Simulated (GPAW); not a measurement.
# P K ELNES/XANES of KPF6 (R-3) from DFT, part 2 of 2

What does one-electron theory with a core hole give for the P K edge of KPF6 (R-3)?

GPAW 26.7.0; X-ray absorption from dipole matrix elements to empty bands, plane-wave PAW LDA.

So far. Step 5 (Spectrum with FCH, P atom 2): Main maxima below 24 eV (height): 4.1 eV (15.57) and 7.5 eV (0.67).  Step 5 (Spectrum with FCH, P atom 2): The hole costs E(hole) − E(ground) = 2151.12 eV, and the lowest empty level of the hole cell on the spectrum's mesh lies at 3.74 eV, which puts the zero at 2154.86 eV. One term is added: -15.84 eV, since the hole is spin-paired here and a spin-polarised one costs that much less in the free atom (computed apart). The photon energy is then 2139.02 eV.

## Step 6: Excitation energy, P atom 2

With the excited electron kept in the cell the system stays neutral, and the energy difference is an excitation energy by itself. In a small cell that electron takes up a good share of the lowest empty band, or all of one, which shifts the value from the true onset. Here the hole and the electron are spin-polarised, as in the real final state.

Changed against the first core-hole run: core hole from spin-paired to spin-polarised, with the smearing that suits a partly filled band.

Contents of scf.py:

```python
import numpy as np
from ase import Atoms
from ase.parallel import parprint, paropen
from gpaw import GPAW, PW, FermiDirac, Mixer, MixerDif, setup_paths
from gpaw.test import gen
setup_paths.insert(0, '.')
gen('P', name='fch1s', xcname='LDA', corehole=(1, 0, 1), write_xml=True)
from gpaw.mpi import world
world.barrier()

atoms = Atoms('K3P3F18',
    cell=[[0, 0, 6.98278427],
     [7.11852126, 0, 0],
     [-3.55926063, 6.16482025, 0]],
    scaled_positions=[[0.5, 0, 0],
     [0.83333333, 0.66666667, 0.33333333],
     [0.16666667, 0.33333333, 0.66666667],
     [0, 0, 0],
     [0.33333333, 0.66666667, 0.33333333],
     [0.66666667, 0.33333333, 0.66666667],
     [0.46814847, 0.45466101, 0.20463995],
     [0.8014818, 0.12132768, 0.53797328],
     [0.13481514, 0.78799434, 0.87130662],
     [0.53185153, 0.20463995, 0.74997894],
     [0.86518486, 0.87130662, 0.08331227],
     [0.1985182, 0.53797328, 0.41664561],
     [0.53185153, 0.25002106, 0.45466101],
     [0.86518486, 0.91668773, 0.78799434],
     [0.1985182, 0.58335439, 0.12132768],
     [0.53185153, 0.54533899, 0.79536005],
     [0.86518486, 0.21200566, 0.12869338],
     [0.1985182, 0.87867232, 0.46202672],
     [0.46814847, 0.74997894, 0.54533899],
     [0.8014818, 0.41664561, 0.87867232],
     [0.13481514, 0.08331227, 0.21200566],
     [0.46814847, 0.79536005, 0.25002106],
     [0.8014818, 0.46202672, 0.58335439],
     [0.13481514, 0.12869338, 0.91668773]],
    magmoms=[0.0, 0.0, 0.0, 1.0, 0.0, 0.0, 0.0, 0.0, 0.0, 0.0, 0.0, 0.0, 0.0, 0.0, 0.0, 0.0, 0.0, 0.0, 0.0, 0.0, 0.0, 0.0, 0.0, 0.0],
    pbc=True)
atoms.calc = calc = GPAW(legacy_gpaw=True, mode=PW(500), xc='LDA', setups={3: 'fch1s'},
    kpts={'size': (2, 2, 2), 'gamma': True}, occupations=FermiDirac(0.04),
    charge=-1, mixer=MixerDif(0.1, 5, 50), maxiter=150,
    convergence={'density': 0.0001}, txt='scf.txt')
energy = atoms.get_potential_energy() + calc.get_reference_energy()
ef = calc.get_fermi_level()
out = dict(energy=energy, fermi=ef, forces=atoms.get_forces().tolist(), magmoms=atoms.get_magnetic_moments().tolist())
parprint(f'all-electron energy {energy:.4f} eV, Fermi level {ef:.4f} eV')
ev = np.array([[calc.get_eigenvalues(k, s) for k in range(len(calc.get_ibz_k_points()))] for s in range(calc.get_number_of_spins())])
out['homo'], out['lumo'], out['counts'] = ev[ev < ef].max(), ev[ev > ef].min(), sorted(set((ev < ef).sum((0, 2)).tolist()))
out['filled'] = (ev[:, 0] < ef).sum(1).tolist()
import json
with paropen('out.json', 'w') as f:
    json.dump(out, f)
```

On the command line:

```sh
> OMP_NUM_THREADS=1 mpirun -n 4 gpaw python scf.py
```

It took 2.1 min on 4 MPI ranks of Arm Neoverse V2, shared host; peak memory 0.5 GiB; 8.6 min of CPU time.

The total-energy difference is 2139.87 eV.

## Step 7: Reference energy of the cell

The cell and mesh change for the next run, so it gets a reference energy of its own.

Contents of scf.py:

```python
import numpy as np
from ase import Atoms
from ase.parallel import parprint, paropen
from gpaw import GPAW, PW, FermiDirac, Mixer, MixerDif, setup_paths
from gpaw.test import gen
setup_paths.insert(0, '.')
gen('P', name='nch1s', xcname='LDA', corehole=(1, 0, 0), write_xml=True)
from gpaw.mpi import world
world.barrier()

atoms = Atoms('KPF6',
    cell=[[3.55926063, 2.05494008, 2.32759476],
     [-3.55926063, 2.05494008, 2.32759476],
     [0, -4.10988016, 2.32759476]],
    scaled_positions=[[0.5, 0.5, 0.5],
     [0, 0, 0],
     [0.92280948, 0.21812741, 0.26350852],
     [0.73649148, 0.07719052, 0.78187259],
     [0.78187259, 0.73649148, 0.07719052],
     [0.07719052, 0.78187259, 0.73649148],
     [0.21812741, 0.26350852, 0.92280948],
     [0.26350852, 0.92280948, 0.21812741]],
    pbc=True)
atoms.calc = calc = GPAW(legacy_gpaw=True, mode=PW(500), xc='LDA', setups={1: 'nch1s'},
    kpts={'size': (3, 3, 3), 'gamma': True}, occupations=FermiDirac(0.02),
    charge=0, mixer=Mixer(0.1, 5, 50), maxiter=150,
    convergence={'density': 0.0001}, txt='scf.txt')
energy = atoms.get_potential_energy() + calc.get_reference_energy()
ef = calc.get_fermi_level()
out = dict(energy=energy, fermi=ef, forces=atoms.get_forces().tolist())
parprint(f'all-electron energy {energy:.4f} eV, Fermi level {ef:.4f} eV')
ev = np.array([[calc.get_eigenvalues(k, s) for k in range(len(calc.get_ibz_k_points()))] for s in range(calc.get_number_of_spins())])
out['homo'], out['lumo'], out['counts'] = ev[ev < ef].max(), ev[ev > ef].min(), sorted(set((ev < ef).sum((0, 2)).tolist()))
out['filled'] = (ev[:, 0] < ef).sum(1).tolist()
import json
with paropen('out.json', 'w') as f:
    json.dump(out, f)
```

Wall time 9.5 s (4 MPI ranks); peak memory 0.2 GiB.

Reference energy: -41850.153 eV with the cores included.

## Step 8: Spectrum with FCH, P atom 2

A smaller cell brings the holes closer; here they are 4.7 Å apart.

Changed against the first core-hole run: supercell atoms from 24 to 8; the field's mesh follows (2×2×2 to 3×3×3).

Contents of xas.py:

```python
import numpy as np
from ase import Atoms
from ase.parallel import parprint, paropen
from gpaw import GPAW, PW, FermiDirac, Mixer, MixerDif, setup_paths
from gpaw.test import gen
setup_paths.insert(0, '.')
gen('P', name='fch1s', xcname='LDA', corehole=(1, 0, 1), write_xml=True)
from gpaw.mpi import world
world.barrier()

atoms = Atoms('KPF6',
    cell=[[3.55926063, 2.05494008, 2.32759476],
     [-3.55926063, 2.05494008, 2.32759476],
     [0, -4.10988016, 2.32759476]],
    scaled_positions=[[0.5, 0.5, 0.5],
     [0, 0, 0],
     [0.92280948, 0.21812741, 0.26350852],
     [0.73649148, 0.07719052, 0.78187259],
     [0.78187259, 0.73649148, 0.07719052],
     [0.07719052, 0.78187259, 0.73649148],
     [0.21812741, 0.26350852, 0.92280948],
     [0.26350852, 0.92280948, 0.21812741]],
    pbc=True)
atoms.calc = calc = GPAW(legacy_gpaw=True, mode=PW(500), xc='LDA', setups={1: 'fch1s'},
    kpts={'size': (3, 3, 3), 'gamma': True}, occupations=FermiDirac(0.02),
    charge=0, mixer=Mixer(0.1, 5, 50), maxiter=150,
    convergence={'density': 0.0001}, txt='scf.txt')
energy = atoms.get_potential_energy() + calc.get_reference_energy()
ef = calc.get_fermi_level()
out = dict(energy=energy, fermi=ef, forces=atoms.get_forces().tolist())
parprint(f'all-electron energy {energy:.4f} eV, Fermi level {ef:.4f} eV')
ev = np.array([[calc.get_eigenvalues(k, s) for k in range(len(calc.get_ibz_k_points()))] for s in range(calc.get_number_of_spins())])
out['homo'], out['lumo'], out['counts'] = ev[ev < ef].max(), ev[ev > ef].min(), sorted(set((ev < ef).sum((0, 2)).tolist()))
out['filled'] = (ev[:, 0] < ef).sum(1).tolist()

from ase.units import Ha
from gpaw.xas import dipole_matrix_elements
nb = int(calc.get_number_of_electrons() / 2) + 64
top, nb = nb, nb + 8 + nb // 12
nscf = calc.fixed_density(kpts={'size': (4, 4, 4), 'gamma': True}, nbands=nb,
    convergence={'bands': top, 'eigenstates': 1e-5}, maxiter=60, txt='nscf.txt')
cell = atoms.cell.array
ops = [cell.T @ U.T @ np.linalg.inv(cell.T) for U in nscf.wfs.kd.symmetry.op_scc]
filled = [28]  # bands filled in the ground state, by spin
E = np.arange(-6, 34, 0.1)
fwhm = np.interp(E, [4, 25], [0.9, 3.5])
Y, X, zero, highest = 0, 0, 1e9, 1e9
for spin in range(nscf.get_number_of_spins()):
    wfs = nscf.wfs
    A = dipole_matrix_elements(wfs.setups[1])
    eps = np.zeros((wfs.kd.nibzkpts, nb))
    d = np.zeros((3, A.shape[1], wfs.kd.nibzkpts, nb), complex)
    for kpt in wfs.kpt_u:
        if kpt.s == spin and 1 in kpt.P_ani:
            eps[kpt.k] = kpt.eps_n * Ha
            d[:, :, kpt.k] = (kpt.weight * wfs.nspins / 2) ** 0.5 * np.inner(A, kpt.P_ani[1])
    world.sum(eps)
    world.sum(d)
    T = np.einsum('amkn,bmkn->abkn', d, d.conj()).real
    T = sum(np.einsum('ai,ijkn,bj->abkn', R, T, R) for R in ops) / len(ops)
    empty = np.ones_like(eps, bool) & (np.arange(nb) >= filled[spin])
    zero, highest = min(zero, eps[empty].min()), min(highest, eps[:, top - 1].min())
    lines = [(eps, T, empty)] if spin == 0 else lines + [(eps, T, empty)]
for eps, T, empty in lines:
    f = np.einsum('aakn->akn', T).reshape(3, -1)
    x = eps.ravel() - zero
    w = np.interp(x, E, fwhm) / 2.35482
    g = np.exp(-0.5 * ((E[:, None] - x) / w) ** 2) / (w * (2 * np.pi) ** 0.5)
    Y = Y + (f * empty.ravel()) @ g.T
    X = X + (f * ~empty.ravel()) @ g.T
out.update(E=E.round(2).tolist(), xas=Y.tolist(), xes=X.tolist(), zero=zero, valid=highest - zero, nk=len(eps), nb=nb)
for i in range(0, len(E), 10):
    parprint(f'{E[i]:7.2f}', *(f'{v:10.3e}' for v in Y[:, i]))
import json
with paropen('out.json', 'w') as f:
    json.dump(out, f)
```

On the command line:

```sh
> OMP_NUM_THREADS=1 mpirun -n 4 gpaw python xas.py
```

It took 46 s on 4 MPI ranks; peak memory 0.28 GiB.

```
E (eV)  first run  this run
  -2.0       0.00      0.00
  -1.0       0.00      0.00
   0.0       0.00      0.00
   1.0       0.00      0.00
   2.0       0.00      0.00
   3.0       0.50      0.03
   4.0      15.51      5.94
   5.0       1.54      9.22
   6.0       0.37      0.83
   7.0       0.64      0.79
   8.0       0.59      0.80
   9.0       0.23      0.33
  10.0       0.11      0.11
  11.0       0.08      0.09
  12.0       0.07      0.07
  13.0       0.08      0.07
  14.0       0.11      0.11
  15.0       0.18      0.18
  16.0       0.26      0.24
  17.0       0.28      0.24
  18.0       0.26      0.23
  19.0       0.24      0.23
  20.0       0.24      0.25
  21.0       0.28      0.29
  22.0       0.33      0.34
  23.0       0.37      0.36
  24.0       0.35      0.34
  25.0       0.30      0.29
  26.0       0.26      0.24
  27.0       0.25      0.24
  28.0       0.27      0.27
  29.0       0.30      0.31
  30.0       0.33      0.36
  31.0       0.36      0.39
  32.0       0.39      0.41
```

Against the first run the r.m.s. difference is 74 %. A shift of +0.6 eV leaves 18 %. The highest intensity below 16 eV goes from 4.1 eV (15.57) to 4.6 eV (12.87).

The photon energy of the zero moves by -0.03 eV.

## Step 9: With and without the hole

Both curves are counted from their own zero, so only the shift of weight within the empty states shows.

```
E (eV)  no hole    FCH
  -2.0     0.00   0.00
  -1.0     0.00   0.00
   0.0     0.00   0.00
   1.0     0.01   0.00
   2.0     0.02   0.00
   3.0     0.23   0.50
   4.0     0.91  15.51
   5.0     1.04   1.54
   6.0     1.79   0.37
   7.0     6.94   0.64
   8.0     4.46   0.59
   9.0     0.91   0.23
  10.0     0.43   0.11
  11.0     0.24   0.08
  12.0     0.23   0.07
  13.0     0.33   0.08
  14.0     0.43   0.11
  15.0     0.41   0.18
  16.0     0.35   0.26
  17.0     0.31   0.28
  18.0     0.30   0.26
  19.0     0.36   0.24
  20.0     0.43   0.24
  21.0     0.46   0.28
  22.0     0.43   0.33
  23.0     0.37   0.37
  24.0     0.31   0.35
  25.0     0.29   0.30
  26.0     0.30   0.26
  27.0     0.33   0.25
  28.0     0.37   0.27
  29.0     0.41   0.30
  30.0     0.44   0.33
  31.0     0.45   0.36
  32.0     0.45   0.39
```

With each curve scaled to its own mean, the area from −2 to 6 eV with the hole is 16.5 against 2.8, and the centre of weight from −1 to 20 eV moves by -2.9 eV: the hole pulls the absorber's empty states down.

## Step 10: Runs not followed above

These runs aren't followed: redraws of a spectrum that repeat one shown, runs with a planted fault or a state judged unsound, or a program's part that gave no sound spectrum.

| program | step | status | elapsed |
| --- | --- | --- | --- |
| GPAW | spectrum with FCH | converged | 6.5 min |

## Step 11: Summary of results

```yaml
absorber_and_edge: P K, atom 2 of the ground-state input (counted from 1)
surroundings: 6 F at 1.62 Å (octahedral, site symmetry -3)
highest_intensity_below_16_ev: 4.1 eV above the zero, height 15.57
photon_energy_of_the_zero_with_the_added_terms: 2139.0 eV (raw 2154.9 eV; LDA puts this hole about 8 eV below PBE, itself good to a few eV)
```

What this shows: The P K edge of atom 2, with 6 F at 1.62 Å (octahedral, site symmetry -3), has its highest intensity of the first 16 eV at 4.1 eV above the zero, near 2143 eV in photon energy (LDA puts this hole about 8 eV below PBE, itself good to a few eV), 15.6 times the mean level of the first 20 eV (Gaussian full width 0.9 eV up to 4 eV, rising linearly to 3.5 eV at 25 eV). With each curve scaled to its own mean, the area from −2 to 6 eV with the hole is 16.5 against 2.8, and the centre of weight from −1 to 20 eV moves by -2.9 eV: the hole pulls the absorber's empty states down. The neutral-cell energy with a spin-polarised hole lies +0.8 eV from the charged-cell zero, a gap made of the charged-cell error and of where the added electron settles. Changing the supercell atoms from 24 to 8 alters the shape by 74 % r.m.s., so the choice matters here. At the P K edge of atom 2 polarisation matters most near 3.7 eV, where the curves differ by 1.4 on this scale. 1 further run of this session is left out of this account as redundant. The mesh is coarse (0.34 Å⁻¹ between points), so small maxima may be mesh ripples. The structure is a computed Materials Project entry and may be a hypothetical form.

[Logs are printed without paths, hosts, clocks, repeated set-up lines and the standing remarks that a program may print on its own settings, such as how far it seeks lower states.]

[Hosts, paths, dates, database ids (printed as entryN), source tags and the programs' standing remarks are cut or masked in the printed files.]

[Lists of maxima count a maximum above −3 eV only where it reaches 4 % of the highest in the window and stands out from its surroundings by 2 % of it (1.5 % where it reaches 55 %); shoulders and weaker maxima are passed over, and of the rest the first, up to two pre-edge ones and the few strongest are named.]
